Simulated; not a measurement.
# AcClO (P4/nmm): the host for defect calculations

Before any defect goes in: AcClO (P4/nmm) at rest, and how it screens a charge.

Method: plane-wave PAW DFT, PBEsol; relaxation of the host's cell and atoms; PAW set dft+soft_1, in the first sound run; inputs show where later runs differ.

This is a report of a sequence of runs, with most program output left out.

### Step 1. Set-up

The structure is tetragonal, space group P4/nmm (No. 129). Conventional cell: a = 4.259 Å, b = 4.259 Å, c = 7.123 Å, α = 90.00°, β = 90.00°, γ = 90.00°. Ac has 4 O at 2.48 Å and 6 Cl at 3.24 to 3.89 Å and 4 Ac at 3.93 Å nearest. Nearest to Cl lie 6 Ac at 3.24 to 3.89 Å. Nearest to O lie 4 Ac at 2.48 Å. Farther neighbours and most contacts between anions are not listed.

### Step 2. Host cell relaxation

Cell and atoms are relaxed together, until forces and stress fall under their thresholds.

The input, cell/input.yaml:

```yaml
crystal:
  lattice:
    - [4.2592254, 0.0, 0.0]
    - [0.0, 4.2592254, 0.0]
    - [0.0, 0.0, 7.1227163]
  atoms:
    - { symbol: Ac, position: [0.0, 0.5, 0.82249259] }
    - { symbol: Ac, position: [0.5, 0.0, 0.17750741] }
    - { symbol: Cl, position: [0.5, 0.0, 0.63170585] }
    - { symbol: Cl, position: [0.0, 0.5, 0.36829415] }
    - { symbol: O, position: [0.0, 0.0, 0.0] }
    - { symbol: O, position: [0.5, 0.5, 0.0] }
basis:
  ecutwfc: 420
  xc_grid: 2
hamiltonian:
  xc: pbesol
  pseudopotentials:
    kind: paw
    paw: { Cl: "soft_1/Cl.paw", O: "soft_1/O.paw" }
    xc_functional: pbe
kpoints:
  mp_grid: { grid: [7, 7, 4] }
scf:
  occupations: { method: fixed }
  max_iter: 100
relax:
  f_tol: 0.005
  max_steps: 60
  cell: {}
output:
  forces: true
  stress: true
checkpoint:
  write: "../cell.run"
  compress: false
  write_wavefunctions: false
  write_every: 100000
```

On the command line:

```bash
> dft run input.yaml --threads 4 --pin off --max-ram 17899MiB --backend cpu --events-out ev --progress --plain --runs-dir out
```

Elapsed: 25 s, on 4 threads of Arm Neoverse V1, shared host; peak memory 0.63 GiB; 94 s of CPU time.

Relaxation path:

| step | energy less that of the first step (eV) | largest force component (eV/Å) | pressure (GPa) | volume (Å³) |
| --- | --- | --- | --- | --- |
| 1 | 0.0000 | 0.1450 | -2.67 | 129.21 |
| 2 | -0.0353 | 0.5957 | 3.88 | 121.31 |
| 3 | -0.0588 | 0.1122 | -0.11 | 125.27 |
| 4 | -0.0589 | 0.0568 | 0.08 | 125.36 |
| 5 | -0.0591 | 0.0020 | 0.00 | 125.35 |
| 6 | -0.0355 | 0.0021 | -0.39 | 125.35 |
| 7 | -0.0403 | 0.0031 | -0.03 | 124.80 |
| 8 | -0.0357 | 0.0031 | -0.07 | 124.80 |
| 9 | -0.0367 | 0.0011 | 0.00 | 124.68 |
| 10* | -0.0356 | 0.0011 | -0.01 | 124.68 |

Relaxation steps marked * repeat the geometry before them on a plane-wave basis chosen anew for their cell, so energy and pressure can jump there. The log counts 3 steps on a newly chosen plane-wave basis, not all of them marked here; energy and pressure can jump at such steps. Relaxation step 2 was tried and not accepted.

Forces are held to the 16 operations that the run works with; a distortion that breaks them can't arise in this run.

| conventional cell, symmetrised | before | after | change |
| --- | --- | --- | --- |
| a (Å) | 4.259 | 4.209 | -1.2 % |
| b (Å) | 4.259 | 4.209 | -1.2 % |
| c (Å) | 7.123 | 7.038 | -1.2 % |
| volume (Å³/atom) | 21.54 | 20.78 | -3.5 % |

The atoms that moved most (Å, as changes of fractional coordinates times the final cell):

| atom | dx | dy | dz | length |
| --- | --- | --- | --- | --- |
| Ac2 | 0.000 | 0.000 | 0.014 | 0.014 |
| Ac1 | 0.000 | 0.000 | -0.014 | 0.014 |

Final coordinates:

```xyz
6
Lattice="4.2089 0.0000 0.0000 0.0000 4.2089 0.0000 0.0000 0.0000 7.0380" Properties=species:S:1:pos:R:3 pbc="T T T"
Ac    0.0000    2.1044    5.7742
Ac    2.1044    0.0000    1.2638
Cl    2.1044    0.0000    4.4442
Cl    0.0000    2.1044    2.5938
O     0.0000    0.0000    0.0000
O     2.1044    2.1044    0.0000
```

Numbers from this step:

| Item | Value |
| --- | --- |
| pressure | -0.008097 GPa |

The relaxation ends with a largest force component of 0.0011 eV/Å and a pressure of -0.01 GPa.

### Step 3. Dielectric tensors of the host

The response to a uniform electric field gives the electronic dielectric tensor.

This step: plane-wave PAW DFPT, PBEsol; dielectric tensors, Born charges and zone-centre modes of the host; PAW set dft+soft_1.

The input, eps/input.yaml:

```yaml
crystal:
  lattice:
    - [4.2088985197, 0.0, 0.0]
    - [0.0, 4.2088985197, 0.0]
    - [0.0, 0.0, 7.0379542399]
  atoms:
    - { symbol: Ac, position: [0.0, 0.5, 0.8204341401] }
    - { symbol: Ac, position: [0.5, 0.0, 0.1795658599] }
    - { symbol: Cl, position: [0.5, 0.0, 0.6314620735] }
    - { symbol: Cl, position: [0.0, 0.5, 0.3685379265] }
    - { symbol: O, position: [0.0, 0.0, 0.0] }
    - { symbol: O, position: [0.5, 0.5, 0.0] }
basis:
  ecutwfc: 420
hamiltonian:
  xc: pbesol
  pseudopotentials:
    kind: paw
    paw: { Cl: "soft_1/Cl.paw", O: "soft_1/O.paw" }
    xc_functional: pbe
kpoints:
  mp_grid: { grid: [6, 6, 4] }
scf:
  occupations: { method: fixed }
  max_iter: 100
phonons:
  method: dfpt
  dielectric: true
  rigid_motions: translations
```

Wall time 1.8 min (4 threads); peak memory 1.6 GiB.

Electronic dielectric tensor:

```
4.21 0.00 0.00
0.00 4.21 0.00
0.00 0.00 4.09
```

Static dielectric tensor:

```
15.22  0.00  0.00
 0.00 15.22  0.00
 0.00  0.00 10.58
```

The principal values of the electronic dielectric tensor are 4.09, 4.21 and 4.21. The principal values of the static dielectric tensor are 10.58, 15.22 and 15.22.

### Step 4. Defect free supercell relaxed in its symmetry

This cell, the one that will hold the defects, is built from the relaxed host. Its coarser k-points can move the atoms a little, so it is relaxed from the symmetric sites, as the reference for the test of stability.

This step: plane-wave PAW DFT, PBEsol; relaxation of the defect-free supercell in its symmetry; PAW set dft+soft_1.

System of this step: AcClO (P4/nmm). The cell holds 48 atoms: 16 Ac, 16 Cl and 16 O. Cell: a = 8.418 Å, b = 8.418 Å, c = 14.076 Å, α = 90.0°, β = 90.0°, γ = 90.0°.

The input, pristine.symmetric/input.yaml:

```yaml
crystal:
  lattice:
    - [8.4177970394, 0.0, 0.0]
    - [0.0, 8.4177970394, 0.0]
    - [0.0, 0.0, 14.0759084798]
  atoms:
    - { symbol: Ac, position: [0.0, 0.25, 0.41021707] }
    - { symbol: Ac, position: [0.25, 0.0, 0.08978293] }
    - { symbol: Cl, position: [0.25, 0.0, 0.3157310368] }
    - { symbol: Cl, position: [0.0, 0.25, 0.1842689632] }
    - { symbol: O, position: [0.0, 0.0, 0.0] }
    - { symbol: O, position: [0.25, 0.25, 0.0] }
    - { symbol: Ac, position: [0.0, 0.25, 0.91021707] }
    - { symbol: Ac, position: [0.25, 0.0, 0.58978293] }
[... 36 atom lines left out ...]
    - { symbol: Cl, position: [0.75, 0.5, 0.8157310368] }
    - { symbol: Cl, position: [0.5, 0.75, 0.6842689632] }
    - { symbol: O, position: [0.5, 0.5, 0.5] }
    - { symbol: O, position: [0.75, 0.75, 0.5] }
basis:
  ecutwfc: 420
  xc_grid: 2
hamiltonian:
  xc: pbesol
  pseudopotentials:
    kind: paw
    paw: { Cl: "soft_1/Cl.paw", O: "soft_1/O.paw" }
    xc_functional: pbe
kpoints:
  mp_grid: { grid: [1, 1, 1] }
scf:
  occupations: { method: fermi_dirac, width: 0.01 }
  max_iter: 100
  lower_state_search: "off"
output:
  forces: true
relax:
  f_tol: 0.015
  max_steps: 60
  escape_saddle: false
checkpoint:
  write: "../pristine.symmetric.run"
  compress: false
  write_wavefunctions: false
  write_every: 100000
```

The job ended after 24 s (4 threads; peak memory 2 GiB; 91 s of CPU time).

Step by step:

| step | energy less that of the first step (eV) | largest force component (eV/Å) |
| --- | --- | --- |
| 1 | 0.0000 | 0.0184 |
| 2 | -0.0005 | 0.0266 |
| 3 | -0.0008 | 0.0067 |

The run keeps the 128 symmetry operations that it works with, so distortions that break them were not tested.

From the first step to the last the energy fell by 0.001 eV, and the largest move was 0.005 Å (Cl3 and 15 other atoms alike).

### Step 5. Defect free supercell relaxed from displaced atoms

This step: plane-wave PAW DFT, PBEsol; relaxation of the defect-free supercell from random displacements, a test of the host's stability; PAW set dft+soft_1.

pristine.rattled/input.yaml, as its differences from pristine.symmetric/input.yaml of step 4:

```diff
@@ -73,6 +73,6 @@
   f_tol: 0.015
-  max_steps: 60
-  escape_saddle: false
+  max_steps: 120
+  random_displacement: { amplitude: 0.06, seed: 905 }
 checkpoint:
-  write: "../pristine.symmetric.run"
+  write: "../pristine.rattled.run"
   compress: false
```

It took 37 s on 4 threads; peak memory 2 GiB.

The steps of the relaxation:

| step | energy less that of the first step (eV) | largest force component (eV/Å) |
| --- | --- | --- |
| 1 | 0.0000 | 0.7566 |
| 2 | 0.7042 | 1.7819 |
| 3 | -0.5106 | 0.0175 |
| 4 | -0.5110 | 0.0017 |

Relaxation step 2 was tried and not accepted.

The relaxation ends 11 meV an atom lower than the displaced start, with a largest force component of 0.0017 eV/Å.

### Step 6. Host on a dense mesh

This step: plane-wave PAW DFT, PBEsol; single point of the defect-free host, a test of the k-point sampling; PAW set dft+soft_1.

System of this step: AcClO (P4/nmm). The structure is tetragonal, space group P4/nmm (No. 129). The conventional cell has a = 4.209 Å, b = 4.209 Å, c = 7.038 Å, α = 90.00°, β = 90.00°, γ = 90.00°. Ac has 4 O at 2.45 Å and 6 Cl at 3.18 to 3.86 Å and 4 Ac at 3.90 Å nearest. Nearest to Cl lie 6 Ac at 3.18 to 3.86 Å. O has 4 Ac at 2.45 Å nearest. Farther neighbours and most contacts between anions are not listed.

dense/input.yaml, as its differences from eps/input.yaml of step 3:

```diff
@@ -14,2 +14,3 @@
   ecutwfc: 420
+  xc_grid: 2
 hamiltonian:
@@ -21,9 +22,11 @@
 kpoints:
-  mp_grid: { grid: [6, 6, 4] }
+  mp_grid: { grid: [7, 7, 4] }
 scf:
-  occupations: { method: fixed }
+  occupations: { method: fermi_dirac, width: 0.01 }
   max_iter: 100
-phonons:
-  method: dfpt
-  dielectric: true
-  rigid_motions: translations
+  lower_state_search: "off"
+checkpoint:
+  write: "../dense.run"
+  compress: false
+  write_wavefunctions: false
+  write_every: 100000
```

The job ended after 3.1 s (4 threads; peak memory 0.58 GiB; 12 s of CPU time).

### Step 7. Defect free supercell at the zone centre

The supercell is run at the zone centre, to see how far that sampling misses the dense mesh.

System of this step: AcClO (P4/nmm). The cell holds 48 atoms: 16 Ac, 16 Cl and 16 O. Its edges and angles: a = 8.418 Å, b = 8.418 Å, c = 14.076 Å, α = 90.0°, β = 90.0°, γ = 90.0°.

pristine.sampling_gamma/input.yaml, as its differences from pristine.rattled/input.yaml of step 5:

```diff
@@ -69,10 +69,4 @@
   lower_state_search: "off"
-output:
-  forces: true
-relax:
-  f_tol: 0.015
-  max_steps: 120
-  random_displacement: { amplitude: 0.06, seed: 905 }
 checkpoint:
-  write: "../pristine.rattled.run"
+  write: "../pristine.sampling_gamma.run"
   compress: false
```

Run time: 10 s. Hardware: 4 threads; peak memory 1.9 GiB; 39 s of CPU time.

### Step 8. Defect free supercell at the quarter point

The supercell is run at one point off the zone centre, to see how far that sampling misses the dense mesh.

pristine.sampling_quarter/input.yaml, as its differences from pristine.sampling_gamma/input.yaml of step 7:

```diff
@@ -64,3 +64,3 @@
 kpoints:
-  mp_grid: { grid: [1, 1, 1] }
+  mp_grid: { grid: [1, 1, 1], shift: [0.25, 0.25, 0.25] }
 scf:
@@ -70,3 +70,3 @@
 checkpoint:
-  write: "../pristine.sampling_gamma.run"
+  write: "../pristine.sampling_quarter.run"
   compress: false
```

It took 12 s on 4 threads; peak memory 2.6 GiB.

### Step 9. Summary of results

- primitive cell vectors, lengths: 4.209, 4.209, 7.038 Å
- electronic dielectric constant: principal values (4.09, 4.21, 4.21)
- static dielectric constant: principal values (10.58, 15.22, 15.22)
- gap on the k-mesh of the response run (PBEsol): 4.19 eV
- supercell relaxed in its symmetry less the displaced and relaxed one: 0.000 eV
- energy an atom at the zone centre alone less that on the dense mesh: 0.020 eV
- energy an atom at one point at (¼, ¼, ¼) less that on the dense mesh: 0.000 eV

**Reading.** Step 5: The energy fell by 0.511 eV from the randomly displaced start; the atoms end within 0.005 Å of the sites as typed, once the mean shift is taken out. The displaced cell ends within 0.01 eV of the symmetric one relaxed in its symmetry, so no lower structure shows in this supercell. The k-mesh can miss the band edges, so this gap is an upper bound at this level. All at zero temperature.

[Logs are printed without paths, hosts, clocks, repeated set-up lines and the standing remarks that a program may print on its own settings, such as how far it seeks lower states.]

[Hosts, paths, dates, database ids (printed as entryN), source tags and the programs' standing remarks are cut or masked in the printed files.]

[Runs of the host that timed out are not shown.]

[For some hosts the program warned that the k-mesh of the response run may be too coarse for force constants and the static dielectric constant; such warnings are not always shown.]
